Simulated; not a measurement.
# Cl_Br in Na3BrO (Pm-3m), charge +1

Aim: the structure, spin and electronic states of Cl_Br in Na3BrO (Pm-3m) with charge +1. The model is a cell of 60 host atoms with 1 Br taken out and 1 Cl put in.

Calculated with an electronic-structure code; plane-wave PAW DFT, PBEsol; relaxation and single points of a defect supercell at fixed charge in a uniform background.

## (1) The starting structure

The cell holds 60 atoms: 36 Na, 11 Br, 12 O and 1 Cl. Cell: a = 10.156 Å, b = 12.847 Å, c = 9.084 Å, α = 90.0°, β = 90.0°, γ = 108.4°. It derives from Na3BrO (space group Pm-3m). Nearest the centre at fractional (0.667, 0.667, 0.500): Cl57 at 0.00 Å, Na36 at 3.21 Å, Na51 at 3.21 Å, Na52 at 3.21 Å, Na32 at 3.21 Å, Na24 at 3.21 Å, Na33 at 3.21 Å, Na48 at 3.21 Å. The cell carries charge +1.

As a file:

```xyz
60
Lattice="9.0841 4.5420 0.0000 -9.0841 9.0841 0.0000 0.0000 0.0000 9.0841" Properties=species:S:1:pos:R:3 pbc="T T T"
Na    0.0000    2.2710    2.2710
Na    4.5420    2.2710    2.2710
Na    4.5420    6.8130    2.2710
Na   -2.2710    4.5420    2.2710
Na    2.2710    4.5420    2.2710
Na    6.8130    4.5420    2.2710
Na   -2.2710    2.2710    0.0000
Na    2.2710    2.2710    0.0000
Na    2.2710    6.8130    0.0000
Br    0.0000    0.0000    0.0000
Br    0.0000    4.5420    0.0000
Br    4.5420    4.5420    0.0000
O    -2.2710    2.2710    2.2710
O     2.2710    2.2710    2.2710
O     2.2710    6.8130    2.2710
Na    0.0000    2.2710    6.8130
Na    4.5420    2.2710    6.8130
Na    4.5420    6.8130    6.8130
Na   -2.2710    4.5420    6.8130
Na    2.2710    4.5420    6.8130
Na    6.8130    4.5420    6.8130
Na   -2.2710    2.2710    4.5420
Na    2.2710    2.2710    4.5420
Na    2.2710    6.8130    4.5420
Br    0.0000    0.0000    4.5420
Br    0.0000    4.5420    4.5420
Br    4.5420    4.5420    4.5420
O    -2.2710    2.2710    6.8130
O     2.2710    2.2710    6.8130
O     2.2710    6.8130    6.8130
Na   -4.5420    6.8130    2.2710
Na    0.0000    6.8130    2.2710
Na    0.0000   11.3551    2.2710
Na   -6.8130    9.0841    2.2710
Na   -2.2710    9.0841    2.2710
Na    2.2710    9.0841    2.2710
Na   -6.8130    6.8130    0.0000
Na   -2.2710    6.8130    0.0000
Na   -2.2710   11.3551    0.0000
Br   -4.5420    4.5420    0.0000
Br   -4.5420    9.0841    0.0000
Br    0.0000    9.0841    0.0000
O    -6.8130    6.8130    2.2710
O    -2.2710    6.8130    2.2710
O    -2.2710   11.3551    2.2710
Na   -4.5420    6.8130    6.8130
Na    0.0000    6.8130    6.8130
Na    0.0000   11.3551    6.8130
Na   -6.8130    9.0841    6.8130
Na   -2.2710    9.0841    6.8130
Na    2.2710    9.0841    6.8130
Na   -6.8130    6.8130    4.5420
Na   -2.2710    6.8130    4.5420
Na   -2.2710   11.3551    4.5420
Br   -4.5420    4.5420    4.5420
Br   -4.5420    9.0841    4.5420
Cl    0.0000    9.0841    4.5420
O    -6.8130    6.8130    6.8130
O    -2.2710    6.8130    6.8130
O    -2.2710   11.3551    6.8130
```

Known beforehand: the electronic dielectric constant, 3.26, and the static one, 9.40, from a response run on this crystal (DFPT, PBEsol) at that run's own cell.

The cell's shortest repeat is 9.1 Å.

The run is spin-polarised, with the moment locked to 1 μB.

## (2) Relaxing the atoms, PBEsol

Each atom starts 0.05 Å or so off its site in a random direction: a symmetric start keeps its symmetry, and would miss off-centre moves and Jahn–Teller distortions. Forces are taken at one point at (¼, ¼, ¼). The cell holds 1 electron fewer than the neutral one, with a uniform background that keeps it neutral on the whole. The electron count is odd, so at least one spin is unpaired; this run locks the moment at 1 μB.

Contents of qp1_M1.relax/input.yaml:

```yaml
crystal:
  lattice:
    - [9.08406599, 4.54203299, 0.0]
    - [-4.54203299, 4.54203299, 0.0]
    - [0.0, 0.0, 4.54203299]
  atoms:
    - { symbol: Na, position: [0.16666667, 0.33333333, 0.5] }
    - { symbol: Na, position: [0.5, 0.0, 0.5] }
    - { symbol: Na, position: [0.83333333, 0.66666667, 0.5] }
    - { symbol: Na, position: [0.16666667, 0.83333333, 0.5] }
    - { symbol: Na, position: [0.5, 0.5, 0.5] }
    - { symbol: Na, position: [0.83333333, 0.16666667, 0.5] }
    - { symbol: Na, position: [0.0, 0.5, 0.0] }
    - { symbol: Na, position: [0.33333333, 0.16666667, 0.0] }
    - { symbol: Na, position: [0.66666667, 0.83333333, 0.0] }
    - { symbol: Br, position: [0.0, 0.0, 0.0] }
    - { symbol: Br, position: [0.33333333, 0.66666667, 0.0] }
    - { symbol: Br, position: [0.66666667, 0.33333333, 0.0] }
    - { symbol: O, position: [0.0, 0.5, 0.5] }
    - { symbol: O, position: [0.33333333, 0.16666667, 0.5] }
    - { symbol: O, position: [0.66666667, 0.83333333, 0.5] }
  supercell: [1, 2, 2]
  defects: [{ substitution: { at: 56, symbol: Cl } }]
total_charge: 1
basis:
  ecutwfc: 420
  xc_grid: 2
hamiltonian:
  xc: pbesol
kpoints:
  mp_grid: { grid: [1, 1, 1], shift: [0.25, 0.25, 0.25] }
magnetization:
  spin_polarized: true
  initial_magnetization: 1
  spin_locking: { lock_magnetization: hard }
scf:
  occupations: { method: fixed }
  max_iter: 60
output:
  forces: true
  charged_corrections: { epsilon: 3.26, static_epsilon: 9.4 }
relax:
  f_tol: 0.02
  max_steps: 80
  random_displacement: { amplitude: 0.05, seed: 3611 }
checkpoint:
  write: "../qp1_M1.relax.run"
  compress: false
  write_wavefunctions: true
  write_every: 100000
```

Started as:

```console
$ dft run input.yaml --threads 4 --pin off --max-ram 7536MiB --backend cpu --events-out ev --progress --plain --runs-dir out
```

Numbers of over 12 decimals in the logs are rounded to 6 here.

Output:

```text
[... repeated set-up lines and file paths are left out, and long positions are rounded to six places ...]
Engine: dft, aarch64-unknown-linux-gnu
Pseudopotentials: kind: paw
Pseudopotential: Na, paw, valence charge 9, recommended cutoff 420 eV (normal), Na.paw
Pseudopotential: Br, paw, valence charge 7, recommended cutoff 420 eV (normal), Br.paw
Pseudopotential: O, paw, valence charge 6, recommended cutoff 420 eV (normal), O.paw
Pseudopotential: Cl, paw, valence charge 7, recommended cutoff 420 eV (normal), Cl.paw
Functional definition: PBEsol
  exchange = pbesol_x
  correlation = pbesol_c
Crystal: 60 atoms, lattice volume = 1124.429 Å³
Basis set: ecut = 420 eV, 22007 PW (Γ), exchange–correlation on 144×180×128 points (8 copies of the dense FFT grid, shifted against one another)
Bands: 300, of which v1, the nominal top of the filled ones, is band 240 counted from 1 (239 counted from 0)
Symmetry: 1 space group operations
k-points: 1
Non-local potential: Na, projectors of the file, l = 0: 3, l = 1: 2, l = 2: 1
Non-local potential: Br, projectors of the file, l = 0: 2, l = 1: 2, l = 2: 2
Non-local potential: O, projectors of the file, l = 0: 2, l = 1: 2, l = 2: 1
Non-local potential: Cl, projectors of the file, l = 0: 2, l = 1: 2, l = 2: 2
PAW form: soft (Blöchl's): semilocal exchange-correlation on the pseudo side does not see the compensation charge
PAW frozen core: Na, regenerated for the run's functional, and the local potential with it (the file was generated under x = pbe(κ = 0.804, μ = 0.219515), c = pbe(β = 0.066725))
PAW frozen core: Br, regenerated for the run's functional, and the local potential with it (the file was generated under x = pbe(κ = 0.804, μ = 0.219515), c = pbe(β = 0.066725))
PAW frozen core: O, regenerated for the run's functional, and the local potential with it (the file was generated under x = pbe(κ = 0.804, μ = 0.219515), c = pbe(β = 0.066725))
PAW frozen core: Cl, regenerated for the run's functional, and the local potential with it (the file was generated under x = pbe(κ = 0.804, μ = 0.219515), c = pbe(β = 0.066725))
PAW one-centre angular grid: Na, 110 points (default); XC on 64 Gauss nodes
PAW one-centre angular grid: Br, 110 points (default); XC on 64 Gauss nodes
PAW one-centre angular grid: O, 110 points (default); XC on 64 Gauss nodes
PAW one-centre angular grid: Cl, 110 points (default); XC on 64 Gauss nodes
Initial density: superposition of atomic densities (chi_scale 0.1, normalization cell, long waves kept (reshape's long-wave potential 0.10 eV rms))
Starting moments: Σ|m| = 1 μB on 60 of 60 sites
Initial wavefunctions: pseudopotential atomic-orbital guess
Functional: x = pbesol(κ = 0.804, μ = 0.123457), c = pbesol(β = 0.046)
SCF iter   1: F=—  HF=-91112.078759 eV  |F-HF|=—  |Δ(HF+E_count)|=         —  Δρ=4.06e-2 (↑3.68e-2 ↓4.06e-2)  dr2=8.21e1  dr2_m=1.90e-1  M=1.000 μB ∫|m|=1.050 μB  β_m=0.30  ethr=3.10e-3  ⟨swp⟩=5.0  Hψ=2016  notcnv=0  defer=114
preconditioner: auto → Resta (q_TF=auto, 2.367 Å⁻¹)  ε∞=3.5  [insulator: Δε(μ)=0.010 eV  Ē_g=9.013 eV  n_scr=252 (ndim 8)  ℏωp=14.3 eV  f_vac=0.000  ε∞_Penn≈3.5]
spin=Collinear: Resta preconditioning applied to the charge; magnetization (m = ρ↑ − ρ↓) channel mixes plain (no charge-response kernel on spin).
SCF iter   2: F=—  HF=-91092.416098 eV  |F-HF|=—  |Δ(HF+E_count)|=    1.97e1  Δρ=2.42e-2 (↑2.16e-2 ↓2.42e-2)  dr2=3.05e1  dr2_m=1.08e-1  M=1.000 μB ∫|m|=1.053 μB  β_m=0.48  ethr=3.10e-3  ⟨swp⟩=2.0  Hψ=1042  notcnv=0  defer=114
SCF iter   3: F=—  HF=-91081.617736 eV  |F-HF|=—  |Δ(HF+E_count)|=    1.08e1  Δρ=1.52e-2 (↑7.75e-3 ↓1.52e-2)  dr2=8.87e0  dr2_m=3.18e-1  M=1.000 μB ∫|m|=1.155 μB  β_m=0.50  ethr=3.10e-3  ⟨swp⟩=3.0  Hψ=907  notcnv=0  defer=117
SCF iter   4: F=—  HF=-91080.329775 eV  |F-HF|=—  |Δ(HF+E_count)|=    1.29e0  Δρ=1.36e-2 (↑6.53e-3 ↓1.36e-2)  dr2=5.57e0  dr2_m=2.62e-1  M=1.000 μB ∫|m|=1.176 μB  β_m=0.48  ethr=1.85e-3  ⟨swp⟩=2.0  Hψ=836  notcnv=0  defer=116
SCF iter   5: F=—  HF=-91079.764006 eV  |F-HF|=—  |Δ(HF+E_count)|=   5.66e-1  Δρ=9.34e-3 (↑4.19e-3 ↓9.34e-3)  dr2=2.44e0  dr2_m=1.44e-1  M=1.000 μB ∫|m|=1.193 μB  β_m=0.50  ethr=1.16e-3  ⟨swp⟩=2.0  Hψ=683  notcnv=0  defer=117
SCF iter   6: F=—  HF=-91079.582644 eV  |F-HF|=—  |Δ(HF+E_count)|=   1.81e-1  Δρ=1.34e-2 (↑3.68e-3 ↓1.34e-2)  dr2=4.30e0  dr2_m=3.42e-1  M=1.000 μB ∫|m|=1.205 μB  β_m=0.41  ethr=5.09e-4  ⟨swp⟩=2.0  Hψ=817  notcnv=0  defer=117
SCF iter   7: F=—  HF=-91079.461116 eV  |F-HF|=—  |Δ(HF+E_count)|=   1.22e-1  Δρ=8.61e-3 (↑1.69e-3 ↓8.61e-3)  dr2=1.35e0  dr2_m=1.71e-1  M=1.000 μB ∫|m|=1.202 μB  β_m=0.40  ethr=5.09e-4  ⟨swp⟩=2.0  Hψ=683  notcnv=0  defer=117
SCF iter   8: F=—  HF=-91079.459690 eV  |F-HF|=—  |Δ(HF+E_count)|=   1.43e-3  Δρ=8.63e-3 (↑1.41e-3 ↓8.63e-3)  dr2=1.54e0  dr2_m=1.69e-1  M=1.000 μB ∫|m|=1.202 μB  β_m=0.32  ethr=2.82e-4  ⟨swp⟩=2.0  Hψ=635  notcnv=0  defer=117
SCF iter   9: F=—  HF=-91079.438880 eV  |F-HF|=—  |Δ(HF+E_count)|=   2.08e-2  Δρ=6.72e-3 (↑1.08e-3 ↓6.72e-3)  dr2=8.04e-1  dr2_m=1.03e-1  M=1.000 μB ∫|m|=1.186 μB  β_m=0.30  ethr=2.82e-4  ⟨swp⟩=2.0  Hψ=602  notcnv=0  defer=116
SCF iter  10: F=—  HF=-91079.402322 eV  |F-HF|=—  |Δ(HF+E_count)|=   3.66e-2  Δρ=5.13e-3 (↑8.37e-4 ↓5.13e-3)  dr2=4.14e-1  dr2_m=6.58e-2  M=1.000 μB ∫|m|=1.170 μB  β_m=0.56  ethr=1.68e-4  ⟨swp⟩=2.0  Hψ=527  notcnv=0  defer=115
SCF iter  11: F=—  HF=-91079.408822 eV  |F-HF|=—  |Δ(HF+E_count)|=   6.50e-3  Δρ=6.30e-3 (↑8.52e-4 ↓6.30e-3)  dr2=7.59e-1  dr2_m=9.35e-2  M=1.000 μB ∫|m|=1.175 μB  β_m=0.25  ethr=8.64e-5  ⟨swp⟩=2.0  Hψ=638  notcnv=0  defer=117
SCF iter  12: F=—  HF=-91079.402263 eV  |F-HF|=—  |Δ(HF+E_count)|=   6.56e-3  Δρ=4.50e-3 (↑7.85e-4 ↓4.50e-3)  dr2=4.28e-1  dr2_m=4.34e-2  M=1.000 μB ∫|m|=1.158 μB  β_m=0.31  ethr=8.64e-5  ⟨swp⟩=2.0  Hψ=561  notcnv=0  defer=117
SCF iter  13: F=—  HF=-91079.390201 eV  |F-HF|=—  |Δ(HF+E_count)|=   1.21e-2  Δρ=2.82e-3 (↑5.04e-4 ↓2.82e-3)  dr2=1.33e-1  dr2_m=1.78e-2  M=1.000 μB ∫|m|=1.153 μB  β_m=0.38  ethr=8.64e-5  ⟨swp⟩=2.0  Hψ=562  notcnv=0  defer=117
SCF iter  14: F=—  HF=-91079.389550 eV  |F-HF|=—  |Δ(HF+E_count)|=   6.51e-4  Δρ=2.28e-3 (↑4.72e-4 ↓2.28e-3)  dr2=1.07e-1  dr2_m=1.13e-2  M=1.000 μB ∫|m|=1.153 μB  β_m=0.30  ethr=2.77e-5  ⟨swp⟩=2.0  Hψ=563  notcnv=0  defer=117
SCF iter  15: F=—  HF=-91079.385936 eV  |F-HF|=—  |Δ(HF+E_count)|=   3.61e-3  Δρ=1.20e-3 (↑2.60e-4 ↓1.20e-3)  dr2=2.92e-2  dr2_m=3.62e-3  M=1.000 μB ∫|m|=1.151 μB  β_m=0.27  ethr=2.23e-5  ⟨swp⟩=2.0  Hψ=490  notcnv=0  defer=117
[...]
relax step   1: F+E_penalty+E_count = -91079.38587682 eV  Δ(F+E_penalty+E_count) = +0.000e0 eV  max|allowed force component| = 4.275e-1 eV/Å  Δτ_max = 0.0000 Å  (35 SCF iters, dr2 threshold 1.00e-5 eV, accepted)
[... the SCF cycles and remarks between the steps are left out from here to the last step ...]
relax step   2: F+E_penalty+E_count = -91079.56060720 eV  Δ(F+E_penalty+E_count) = -1.747e-1 eV  max|allowed force component| = 2.637e-1 eV/Å  Δτ_max = 0.0609 Å  (25 SCF iters, dr2 threshold 1.14e-5 eV, accepted)
relax step   3: F+E_penalty+E_count = -91079.64354389 eV  Δ(F+E_penalty+E_count) = -8.294e-2 eV  max|allowed force component| = 1.003e-2 eV/Å  Δτ_max = 0.0546 Å  (28 SCF iters, dr2 threshold 4.35e-6 eV, accepted)
iter 1 solved again at ethr=7.09e-12 eV; its pass at ethr=3.10e-3 eV (dr2=3.40e-8 eV) is discarded
SCF iter   1: F=—  HF=-91079.643544 eV  |F-HF|=—  |Δ(HF+E_count)|=         —  Δρ=1.41e-6 (↑7.97e-7 ↓1.41e-6)  dr2=3.33e-8  dr2_m=5.95e-9  M=1.000 μB ∫|m|=1.148 μB  β_m=0.30  ethr=7.09e-12  ⟨swp⟩=1.0  Hψ=1454  notcnv=0  defer=112
SCF iter   2: F=—  HF=-91079.643544 eV  |F-HF|=—  |Δ(HF+E_count)|=   7.60e-9  Δρ=2.90e-6 (↑5.60e-7 ↓2.90e-6)  dr2=1.64e-7  dr2_m=2.09e-8  M=1.000 μB ∫|m|=1.148 μB  β_m=0.22  ethr=6.94e-12  ⟨swp⟩=3.0  Hψ=1057  notcnv=0  recentre
iter 3 did not close the SCF: its close was put off for a magnetic moment that had not settled (scf_convergence_deferred on its scf_iter line)
SCF iter   3: F=-91079.643544 eV  HF=-91079.643544 eV  |F-HF|=6.34e-9  |Δ(HF+E_count)|=   6.20e-9  Δρ=9.53e-7 (↑5.61e-7 ↓9.53e-7)  dr2=1.54e-8  dr2_m=2.87e-9  M=1.000 μB ∫|m|=1.148 μB  β_m=0.26  ethr=6.94e-12  ⟨swp⟩=1.0  Hψ=1207  notcnv=0
iter 4 did not close the SCF: its close was put off for a magnetic moment that had not settled (scf_convergence_deferred on its scf_iter line)
SCF iter   4: F=-91079.643544 eV  HF=-91079.643544 eV  |F-HF|=2.37e-8  |Δ(HF+E_count)|=   3.93e-9  Δρ=1.19e-6 (↑2.40e-7 ↓1.19e-6)  dr2=2.85e-8  dr2_m=3.43e-9  M=1.000 μB ∫|m|=1.148 μB  β_m=0.19  ethr=3.22e-12  ⟨swp⟩=1.0  Hψ=1262  notcnv=0
iter 5 did not close the SCF: its close was put off for a magnetic moment that had not settled (scf_convergence_deferred on its scf_iter line)
SCF iter   5: F=-91079.643544 eV  HF=-91079.643544 eV  |F-HF|=1.19e-9  |Δ(HF+E_count)|=  4.95e-10  Δρ=3.99e-7 (↑1.73e-7 ↓3.99e-7)  dr2=2.40e-9  dr2_m=4.86e-10  M=1.000 μB ∫|m|=1.148 μB  β_m=0.24  ethr=3.22e-12  ⟨swp⟩=1.0  Hψ=1154  notcnv=0
SCF iter   6: F=-91079.643544 eV  HF=-91079.643544 eV  |F-HF|=1.35e-9  |Δ(HF+E_count)|=  2.33e-10  Δρ=3.66e-7 (↑1.04e-7 ↓3.66e-7)  dr2=2.00e-9  dr2_m=3.80e-10  M=1.000 μB ∫|m|=1.148 μB  ethr=1.00e-12  ⟨swp⟩=1.0  Hψ=1097  notcnv=0
SCF 4 converged in 6 iterations: F = -91079.643544 eV  dr2 = 2.00e-9
relax step   4: F+E_penalty+E_count = -91079.64354391 eV  Δ(F+E_penalty+E_count) = -1.995e-8 eV  max|allowed force component| = 1.004e-2 eV/Å  Δτ_max = 0.0000 Å  (6 SCF iters, accepted)
NSCF: frozen V_eff on 1 k-points
the band table was solved once a step of the walk had ended and its energy, with any forces and stress, was formed, with the checks that follow a solve (2507 applications of the Hamiltonian). They found nothing against the state; [...]
SCF converged after 6 iterations
Stability checked in part: among states of this total moment the steps that led to this state did not find it unstable. No probe was made; neither looks for a lower state of another moment (fixed_total_moment; see scf.lower_state_search)
Magnetization: 1.0000 μB (240.0000 up, 239.0000 down)
Absolute magnetization: 1.1500 μB (∫|ρ↑−ρ↓|, with the PAW one-centre terms)
Spin contamination: 0.0020 ħ² per cell (⟨S²⟩ above its minimum at these occupations)
Per-site moments (μB) at R_I (Å): [(0.00077887, 0.937189), (0.000746085, 0.937469), (0.000764055, 0.937428), [... 57 left out ...]
Free energy (F): -91079.643544 eV
Harris-Foulkes:  -91079.643544 eV  (|F-HF|=1.35e-9)
Internal energy: -91079.643544 eV  (E = F + TS)
E sigma→0 (E₀):  -91079.643544 eV
Fermi energy:    3.318455 (↑ 3.267472, ↓ 3.318455) eV
--- Per-component energies (eV) ---
  E_band       = -7628.207471
  E_kinetic    = 8079.895911
  E_local      = -53880.790937  (includes V_loc(G=0)·N_el)
  E_nonlocal   = 5561.825816
  E_hartree    = 19374.060965
  E_xc         = -5255.390681
  E_vxc        = -4194.420075  (∫ρ·V_xc dr)
  E_paw        = -35815.974338  (= ΣΔE_a)
  E_vpaw       = -1942.868452  (= ΣTr[D̂ρ^β])
  E_aug_tail   = 0.028478  (compensation charges beyond the density's cutoff)
  E_ewald      = -29146.784595
  E_core_change = 3.485836  (= ΣΔE_core)
  E_smearing   = -0.000000  (= −TS)
  E_closure    = 0.000000  (closes the sum)
  E_deformation_potential = 11.360831  (in the stress; not in F)
  Σ components = -91079.643544   (vs F -91079.643544, Δ=0.00e0)
--- Forces (eV/Å), atoms counted from 1 ---
  atom   1  Na     0.00484878     0.00028977    -0.00228527
  atom   2  Na    -0.00250946    -0.00208536     0.00122793
  [... 21 atoms left out ...]
  atom  24  Na     0.00007568    -0.00378618     0.00111789
  [... 7 atoms left out ...]
  atom  32  Na    -0.00133081    -0.00104863     0.00179022
  atom  33  Na    -0.00080986     0.00163734    -0.00115329
  [... 2 atoms left out ...]
  atom  36  Na     0.00216145     0.00018042    -0.00086646
  [... 10 atoms left out ...]
  atom  47  Na     0.00545470     0.00128977    -0.00198050
  atom  48  Na     0.00023429     0.00196840    -0.00014234
  [... 2 atoms left out ...]
  atom  51  Na    -0.00141524    -0.00614020    -0.00356347
  atom  52  Na     0.00146463    -0.00286673     0.00295780
  [... 1 atom left out ...]
  atom  54  Na    -0.00037492    -0.00059755    -0.00478301
  [... 2 atoms left out ...]
  atom  57  Cl    -0.00670735    -0.00328951     0.00491551
  [... 3 atoms left out ...]
  max |Σ_I F_I| component: 1.14e-4 eV/Å
--- Charged-cell corrections in eV (Makov–Payne, q = +1.000 e, ε = 9.400) ---
  F (periodic)     = -91079.643544  (uncorrected; the corrections below are reported, never added to it)
  E_corr1          = +0.204511  (monopole, q²α_M/2εL)
  F Makov-Payne    = -91079.439033  (F + E_corr1; no measured alignment; for a localised charge, not one spread in a band: unchecked)
  no potential alignment in this run, which stands beside a crystal: run the host's input off dft write-host-input, and read the two finished runs by dft place-levels (neither reads a slab, a wire or a sheet, whose cell leaves a vacuum)
--- Band table (eV) ---
  k-point 0 ↑: bands = ["-46.4745", "-46.4723", "-46.4703", "-46.4690", [... 292 left out ...] "11.1063", "11.1877", "11.2402", "11.2454"]
  k-point 0 ↓: bands = ["-46.4732", "-46.4710", "-46.4690", "-46.4676", [... 292 left out ...] "11.1100", "11.1878", "11.2444", "11.2509"]
--- Relaxed structure (4 steps of the walk, 4 accepted, 0 SCFs on fresh bases) ---
  F+E_penalty+E_count = -91079.64354391 eV   max|allowed force component| = 1.004e-2 eV/Å
  atoms:
    - { symbol: Na, position: [0.166405, 0.167033, 0.249971] }
    - { symbol: Na, position: [0.500353, 0.000245, 0.250554] }
    [... 21 atoms left out ...]
    - { symbol: Na, position: [0.666783, 0.419456, 0.500525] }
    [... 7 atoms left out ...]
    - { symbol: Na, position: [0.501229, 0.501764, 0.252071] }
    - { symbol: Na, position: [0.831536, 0.831964, 0.252844] }
    [... 2 atoms left out ...]
    - { symbol: Na, position: [0.831946, 0.584221, 0.252462] }
    [... 10 atoms left out ...]
    - { symbol: Na, position: [0.501064, 0.501611, 0.748770] }
    - { symbol: Na, position: [0.831572, 0.831932, 0.747981] }
    [... 2 atoms left out ...]
    - { symbol: Na, position: [0.832225, 0.584078, 0.748745] }
    - { symbol: Na, position: [-0.002230, 0.749788, 0.500335] }
    [... 1 atom left out ...]
    - { symbol: Na, position: [0.666332, 0.915048, 0.500342] }
    [... 2 atoms left out ...]
    - { symbol: Cl, position: [0.667644, 0.666989, 0.499553] }
    [... 3 atoms left out ...]
```

Elapsed: 5.3 min, on 4 threads of Arm Neoverse V1, shared host; peak memory 3.5 GiB.

Step by step:

```
step  energy less that of the first step (eV)  largest force component (eV/Å)
   1                                   0.0000                          0.4275
   2                                  -0.1747                          0.2637
   3                                  -0.2577                          0.0100
   4                                  -0.2577                          0.0100
```

The atoms that moved most (Å, from the sites as typed, ahead of the random displacement, the mean shift of all atoms taken out):

```
atom      dx      dy      dz  length
Na48   0.001  -0.022  -0.022   0.032
Na24  -0.020   0.024   0.001   0.031
Na33   0.000  -0.022   0.022   0.031
Na32  -0.001   0.020   0.015   0.025
Na36  -0.016   0.000   0.018   0.025
Na54   0.016  -0.018  -0.001   0.024
Na47  -0.001   0.018  -0.015   0.023
Na53   0.015   0.018  -0.001   0.023
```

The largest force component ends at 0.0100 eV/Å, within the tolerance of 0.02 eV/Å. The energy fell by 0.26 eV, counted from the randomly displaced start.

Neighbours of Cl57 at the end:

```
atom  distance (Å)
Na33         3.171
Na36         3.174
Na24         3.177
Na52         3.181
Na48         3.182
Na32         3.185
Na51         3.190
Na54         3.191
Na35         3.197
Na47         3.198
Na53         3.200
Na50         3.211
```

[end of part 1 of 2]

[Logs are printed without paths, hosts, clocks, repeated set-up lines and the standing remarks that a program may print on its own settings, such as how far it seeks lower states.]

[Hosts, paths, dates, database ids (printed as entryN), source tags and the programs' standing remarks are cut or masked in the printed files.]

[A defect's name tells the site on which it was built; relaxed atoms can leave that site.]

[For some hosts the program warned that the k-mesh of the response run may be too coarse for force constants and the static dielectric constant; such warnings are not shown here.]
